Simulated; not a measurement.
**Optical spectrum of AlN, level by level**

Settings are changed, step by step, from a base run on AlN.

Main program and level: unnamed code; DFT, PBE, plane-wave PAW, default files, scalar-relativistic, independent-particle optical response without local fields.

Report form: the programs' logs are mostly left out.

## 1. Starting point

It takes space group F-43m (No. 216, cubic). The conventional cell has a = 4.368 Å, b = 4.368 Å, c = 4.368 Å, α = 90.00°, β = 90.00°, γ = 90.00°. Nearest to Al lie 4 N at 1.89 Å. Nearest to N lie 4 Al at 1.89 Å. Farther neighbours and most contacts between anions are not listed.

Coordinates:

```
Al N
1.0
     0.00000    2.18399    2.18399
     2.18399    0.00000    2.18399
     2.18399    2.18399    0.00000
Al N
1 1
Direct
  0.00000 0.00000 0.00000
  0.25000 0.25000 0.25000
```

## 2. Spectrum

With the density converged, the vertical transitions are summed over the zone.

Contents of input.yaml:

```yaml
crystal:
  lattice:
    - [0.0, 2.1839935596, 2.1839935596]
    - [2.1839935596, 0.0, 2.1839935596]
    - [2.1839935596, 2.1839935596, 0.0]
  atoms:
    - { symbol: Al, position: [0.0, 0.0, 0.0] }
    - { symbol: "N", position: [0.25, 0.25, 0.25] }
kpoints:
  mp_grid: { grid: [9, 9, 9] }
scf:
  occupations: { method: fixed }
hamiltonian:
  xc: pbe
  pseudopotentials: { kind: paw }
output:
  optics:
    e_range: [0, 20]
    de: 0.05
    sigma: 0.1
    nscf_kmesh: { grid: [12, 12, 12] }
    bands: { spectra_wanted_up_to: 20 }
```

The run is started by

```
$ dft run input.yaml --threads 4 --pin off --max-ram 8192MiB --backend cpu --events-out ev --progress --plain --runs-dir out
```

Wall time 3.3 s (4 threads of Arm Neoverse V2, shared host); peak memory 0.46 GiB; 10 s of CPU time.

This step gave:

```
electronic dielectric constant ε∞, mean over x, y and z (by symmetry where fewer were run) : 4.726
absorption onset, first axis (α over 10⁴ cm⁻¹, or the direct gap if that lies higher)      : 4.186 eV
main peak of Im epsilon, first axis                                                        : 7.999 eV
least direct gap on the mesh                                                               : 4.186 eV
bands summed                                                                               : 16
spectra valid up to                                                                        : 30.90 eV
program's estimate of the k-sum error in Im epsilon                                        : 0.06 %
electrons in the f-sum                                                                     : 6.264
```

The Im ε, any direction has structure finer than the step of the table below, so its rows give means over 0.5 eV, whole bins alone (the curve runs from 0 to 20 eV). Peaks (eV: height): 8.00: 8.89, 9.85: 5.22, 11.25: 7.26, 12.75: 6.47.

The Im ε, any direction by photon energy; means over each step:

photon energy (eV), Im ε, any direction and a bar:
```
      3.5       0.00 
      4.0       0.04 
      4.5       0.58 ##
      5.0       1.19 ####
      5.5       2.90 ###########
      6.0       4.13 ###############
      6.5       5.43 ####################
      7.0       7.36 ###########################
      7.5       7.65 ############################
      8.0       8.19 ##############################
      8.5       4.34 ################
      9.0       2.87 ###########
      9.5       4.65 #################
     10.0       4.70 #################
     10.5       4.33 ################
     11.0       5.86 #####################
     11.5       5.90 ######################
     12.0       5.70 #####################
     12.5       5.97 ######################
     13.0       5.19 ###################
     13.5       3.35 ############
     14.0       2.96 ###########
     14.5       2.76 ##########
     15.0       1.88 #######
     15.5       1.33 #####
     16.0       1.12 ####
     16.5       0.98 ####
     17.0       0.82 ###
     17.5       0.71 ###
     18.0       0.57 ##
     18.5       0.42 ##
     19.0       0.38 #
     19.5       0.37 #
```

## 3. Static response with local fields, r2SCAN

A static field by perturbation theory: the induced potential is included, and the Born charges come with it.

This step: DFT, r2SCAN, plane-wave PAW, default files, scalar-relativistic, static field response by perturbation theory with local fields.

input.yaml, the sections that differ from step 2:

```yaml
hamiltonian:
  xc: r2scan
  pseudopotentials: { kind: paw }
dielectric: {}
# crystal, kpoints, scf: as in step 2
# output: removed
```

It took 9.9 s on 4 threads; peak memory 0.56 GiB; 36 s of CPU time.

This step gave:

```
electronic dielectric constant ε∞, mean over x, y and z (by symmetry where fewer were run) : 4.254
```

ε∞ with local fields:

```
4.25 0.00 0.00
0.00 4.25 0.00
0.00 0.00 4.25
```

Diagonal elements. Born, by row:

```csv
atom,Z*xx (e),Z*yy (e),Z*zz (e)
Al1,2.544,2.544,2.544
N2,-2.544,-2.544,-2.544
```

The ε∞ with local fields is isotropic, 4.25.

## 4. Norm-conserving files

Norm-conserving potentials need a higher cutoff and treat the core region otherwise than PAW, so they check the potentials.

This step: DFT, PBE, plane waves, norm-conserving files, scalar-relativistic, independent-particle optical response without local fields.

input.yaml, the sections that differ from step 3:

```yaml
hamiltonian:
  xc: pbe
  pseudopotentials: { kind: nc }
output:
  optics:
    e_range: [0, 20]
    de: 0.05
    sigma: 0.1
    nscf_kmesh: { grid: [12, 12, 12] }
    bands: { spectra_wanted_up_to: 20 }
# crystal, kpoints, scf: as in step 3
# dielectric: removed
```

Run time: 5 s. Hardware: 4 threads; peak memory 0.5 GiB; 19 s of CPU time.

Read-outs, printed or worked out from the files:

- electronic dielectric constant ε∞, mean over x, y and z (by symmetry where fewer were run): 4.718
- absorption onset, first axis (α over 10⁴ cm⁻¹, or the direct gap if that lies higher): 4.187 eV
- main peak of Im epsilon, first axis: 8.000 eV
- least direct gap on the mesh: 4.187 eV
- spectra valid up to: 30.88 eV
- program's estimate of the k-sum error in Im epsilon: 0.07 %
- electrons in the f-sum: 6.205

The Im ε has structure finer than the step of the table below, so its rows give means over 0.5 eV, whole bins alone (the curve runs from 0 to 20 eV). Peaks (eV: height): base run 8.00: 8.89, 9.85: 5.22, 11.25: 7.26, 12.75: 6.47; norm-conserving files 8.00: 8.88, 9.85: 5.22, 11.25: 7.26, 12.70: 6.52.

The runs together. Table of Im ε by photon energy; means over each step:

```csv
photon energy (eV),base run,norm-conserving files
3.5,0,0
4.0,0.0366,0.0362
4.5,0.579,0.577
5.0,1.19,1.19
5.5,2.90,2.91
6.0,4.13,4.14
6.5,5.43,5.44
7.0,7.36,7.38
7.5,7.65,7.68
8.0,8.19,8.21
8.5,4.34,4.32
9.0,2.87,2.87
9.5,4.65,4.67
10.0,4.70,4.70
10.5,4.33,4.35
11.0,5.86,5.87
11.5,5.90,5.84
12.0,5.70,5.68
12.5,5.97,6.01
13.0,5.19,5.09
13.5,3.35,3.30
14.0,2.96,2.90
14.5,2.76,2.72
15.0,1.88,1.86
15.5,1.33,1.32
16.0,1.12,1.11
16.5,0.982,0.965
17.0,0.820,0.814
17.5,0.714,0.711
18.0,0.567,0.569
18.5,0.418,0.418
19.0,0.376,0.371
19.5,0.373,0.369
```

ε∞ hardly moves (4.726 to 4.718), the least direct gap stays at 4.19 eV, the onset stays at 4.19 eV and the main peak stays at 8.00 eV, at 1.5 times the base run's time.

## 5. Outcome

```
electronic dielectric constant ε∞, mean over x, y and z (by symmetry where fewer were run) (independent particles)                     : 4.73
absorption onset, first axis (α over 10⁴ cm⁻¹, or the direct gap if that lies higher)                                                  : 4.19 eV
main peak of Im epsilon, first axis                                                                                                    : 8.00 eV
electronic dielectric constant ε∞, mean over x, y and z (by symmetry where fewer were run) (static response with local fields, r2SCAN) : 4.25
```

What this shows: ε∞ changes by under 1 % in “norm-conserving files”. Absorption passes 10⁴ cm⁻¹ from the direct gap on, 4.19 eV, in the ultraviolet, so the visible is passed. In the base spectrum excitons and phonon-assisted transitions are missing, and so are local fields; PBE gaps are as a rule too small, which pulls the onset down and ε∞ up. In the base run ε includes the program's bounded estimate of what the bands above those summed add.

[Logs are printed without paths, hosts, clocks, repeated set-up lines and the standing remarks that a program may print on its own settings, such as how far it seeks lower states.]

[Hosts, paths, dates, database ids (printed as entryN), source tags and the programs' standing remarks are cut or masked in the printed files.]
